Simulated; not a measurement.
# PbSe (Clausthalite): G0W0 levels on several kinds of atomic data

Wanted: the error that frozen cores and pseudisation leave in GW for PbSe (Clausthalite).

Program: an electronic-structure code. Level of theory: G0W0 on PBE, plane waves, several kinds of atomic data. Results are calculated unless marked as measured.

This is a report of a sequence of runs, with most program output left out.

## Step 1: Starting point

It takes space group Fm-3m (No. 225, cubic). Conventional cell: a = 6.121 Å, b = 6.121 Å, c = 6.121 Å, α = 90.00°, β = 90.00°, γ = 90.00°. Nearest to Pb lie 6 Se at 3.06 Å. Nearest to Se lie 6 Pb at 3.06 Å. Farther neighbours and most contacts between anions are not listed.

The cell and positions come from the Crystallography Open Database and are kept as given unless a step says otherwise. Spin-orbit coupling is left out unless a step names it.

## Step 2: PAW set soft_1 data

G0W0 replaces the xc potential by the self-energy, built once from these orbitals. Only a window of levels is corrected, while the sums run over the empty bands that the input names. This step takes PAW set soft_1 files.

This step: G0W0 on PBE, plane waves, PAW; PAW set soft_1.

Contents of input.yaml:

```yaml
crystal:
  lattice:
    - [0.0, 3.06065, 3.06065]
    - [3.06065, 0.0, 3.06065]
    - [3.06065, 3.06065, 0.0]
  atoms:
    - { symbol: Pb, position: [0.0, 0.0, 0.0] }
    - { symbol: Se, position: [0.5, 0.5, 0.5] }
kpoints:
  mp_grid: { grid: [4, 4, 4] }
hamiltonian:
  xc: pbe
  pseudopotentials: { kind: paw, paw: { folder: soft_1 } }
scf:
  occupations: { method: fixed }
gw:
  n_empty_bands: 239
  ecut_chi: 150.0
  qp_bands: [v6, c3]
  qp_kpoints: [[0, 0, 0]]
  screening: { model: contour_deformation }
```

Command:

```bash
$ dft run input.yaml --threads 2 --pin off --max-ram 73728MiB --backend cuda --events-out ev --progress --plain --runs-dir out --devices 1 --max-vram 13GiB
```

Wall time 9.6 s (1 × NVIDIA H100 80GB HBM3 (shared by 6 runs) with 2 threads of AMD EPYC 7R13 (Zen 3), shared host); peak memory 1.1 GiB; 11 s of CPU time.

Numbers from this step:

| Item | Value |
| --- | --- |
| bands summed | 254 |
| RPA ε∞ on this mesh (eigenvalues) | 108.1, 108.1, 108.1 |
| plane waves in the screening matrix | 259 |
| q-points in the mesh | 64 |
| least direct G0W0 gap on the computed points | 6.951 eV |

## Step 3: Hard PAW data

This step: G0W0 on PBE, plane waves, PAW.

Edit input.yaml of step 2 so:

```diff
@@ -12,3 +12,3 @@
   xc: pbe
-  pseudopotentials: { kind: paw, paw: { folder: soft_1 } }
+  pseudopotentials: { kind: paw, source: dft }
 scf:
```

Elapsed: 13 s, on 1 × NVIDIA H100 80GB HBM3 (shared by 6 runs) with 2 threads; peak memory 1.1 GiB.

Numbers from this step:

```yaml
bands_summed: 258
rpa_eps_infinity_on_this_mesh_eigenvalues: 111.7, 111.7, 111.7
plane_waves_in_the_screening_matrix: 259
q_points_in_the_mesh: 64
least_direct_g0w0_gap_on_the_computed_points: 6.947 eV
```

## Step 4: Norm-conserving data

This step: G0W0 on PBE, plane waves, norm-conserving pseudopotentials.

Edit input.yaml of step 3 so:

```diff
@@ -12,3 +12,3 @@
   xc: pbe
-  pseudopotentials: { kind: paw, source: dft }
+  pseudopotentials: { kind: nc }
 scf:
```

Run time: 15 s. Hardware: 1 × NVIDIA H100 80GB HBM3 (shared by 6 runs) with 2 threads; peak memory 1.3 GiB; 18 s of CPU time.

This step gave:

| Item | Value |
| --- | --- |
| bands summed | 254 |
| RPA ε∞ on this mesh (eigenvalues) | 110.1, 110.1, 110.1 |
| plane waves in the screening matrix | 259 |
| least direct G0W0 gap on the computed points | 6.957 eV |

## Step 5: All-electron data

This step: G0W0 on PBE, plane waves, all-electron datasets made for the crystal.

Edit input.yaml of step 4 so:

```diff
@@ -12,3 +12,3 @@
   xc: pbe
-  pseudopotentials: { kind: nc }
+  pseudopotentials: { kind: all_electron }
 scf:
```

Wall time 54 s (1 × NVIDIA H100 80GB HBM3 (shared by 6 runs) with 2 threads); peak memory 3.3 GiB; 78 s of CPU time.

Numbers from this step:

| Quantity | Value |
| --- | --- |
| bands summed | 297 |
| RPA ε∞ on this mesh (eigenvalues) | 116.7, 116.7, 116.7 |
| plane waves in the screening matrix | 259 |
| least direct G0W0 gap on the computed points | 6.947 eV |

## Step 6: The levels at Γ

PBE levels at Γ, in eV from the top filled level at Γ, which need not be the valence top:

| band | PAW set soft_1 | hard PAW | norm-conserving | all-electron |
| --- | --- | --- | --- | --- |
| v6 | -14.954 | -14.957 | -14.939 | -14.962 |
| v5 | -11.719 | -11.719 | -11.718 | -11.716 |
| v4 | -4.426 | -4.423 | -4.434 | -4.414 |
| v3 | 0.000 | 0.000 | 0.000 | 0.000 |
| v2 | 0.000 | 0.000 | 0.000 | 0.000 |
| v1 | 0.000 | 0.000 | 0.000 | 0.000 |
| c1 | 6.596 | 6.600 | 6.582 | 6.595 |
| c2 | 6.596 | 6.600 | 6.582 | 6.595 |
| c3 | 6.596 | 6.600 | 6.582 | 6.595 |

G0W0 levels at Γ, in eV from the top filled level at Γ, which need not be the valence top:

| band | PAW set soft_1 | hard PAW | norm-conserving | all-electron |
| --- | --- | --- | --- | --- |
| v6 | -16.451 | -16.120 | -16.528 | -16.094 |
| v5 | -11.447 | -11.397 | -11.431 | -11.392 |
| v4 | -4.435 | -4.339 | -4.353 | -4.328 |
| v3 | 0.000 | 0.000 | 0.000 | 0.000 |
| v2 | 0.000 | 0.000 | 0.000 | 0.000 |
| v1 | 0.000 | 0.000 | 0.000 | 0.000 |
| c1 | 6.951 | 6.947 | 6.957 | 6.947 |
| c2 | 6.951 | 6.947 | 6.957 | 6.947 |
| c3 | 6.951 | 6.947 | 6.957 | 6.947 |

Times are wall times on 1 × NVIDIA H100 80GB HBM3 (shared by 6 runs) with 2 threads of AMD EPYC 7R13 (Zen 3), shared host, good to a factor of about two.

| data | cutoff (eV) | plane waves | electrons | time | host memory (GiB) |
| --- | --- | --- | --- | --- | --- |
| PAW set soft_1 | 420 | 1139 | 30.0 | 9.6 s | 1.1 |
| hard PAW | 580 | 1837 | 38.0 | 13 s | 1.1 |
| norm-conserving | 1170 | 5161 | 30.0 | 15 s | 1.3 |
| all-electron | 3630 | 28571 | 116.0 | 54 s | 3.3 |

## Step 7: What came out

```
PAW set soft_1  : direct gap at Γ 6.95 eV (start 6.60 eV)
hard PAW        : direct gap at Γ 6.95 eV (start 6.60 eV)
norm-conserving : direct gap at Γ 6.96 eV (start 6.58 eV)
all-electron    : direct gap at Γ 6.95 eV (start 6.60 eV)
settings        : 4×4×4 mesh, 239 empty bands, screening to 150 eV
```

**Reading.** Against the all-electron run, the direct G0W0 gap at Γ differs by +0.005 eV (PAW set soft_1), +0.001 eV (hard PAW) and +0.01 eV (norm-conserving), and the starting gap by +0.001, +0.01 and −0.01 eV. The largest difference in any level is −0.43 eV, for v6 on norm-conserving data. All runs share mesh, empty bands and screening cutoff, which are modest; harder data converge more slowly in bands, so part of the differences is basis error. Where an edge is built on 6p states of lead, bismuth or thallium, scalar-relativistic gaps usually stand too wide, by a few tenths to over one eV. On this mesh the RPA ε∞ passes 90, more than nearly any semiconductor shows; a coarse mesh does this where one point with a narrow direct gap carries much weight. The screening is then too strong, and the G0W0 gap should not be taken as the material's. The many-body steps are scalar-relativistic: spin-orbit coupling is not in them.

[Paths, hosts, dates, memory and timing lines, banners, echoed tables and standing remarks are left out of the program output.]

[Logs are printed without paths, hosts, clocks, repeated set-up lines and the standing remarks that a program may print on its own settings, such as how far it seeks lower states.]

[Runs of the session that timed out or met a known fault of the program may be left out.]

[Cells called generated may have been cut or substituted from an entry of the Crystallography Open Database or the Materials Project.]

[Hosts, paths, dates, database ids (printed as entryN), source tags and the programs' standing remarks are cut or masked in the printed files.]
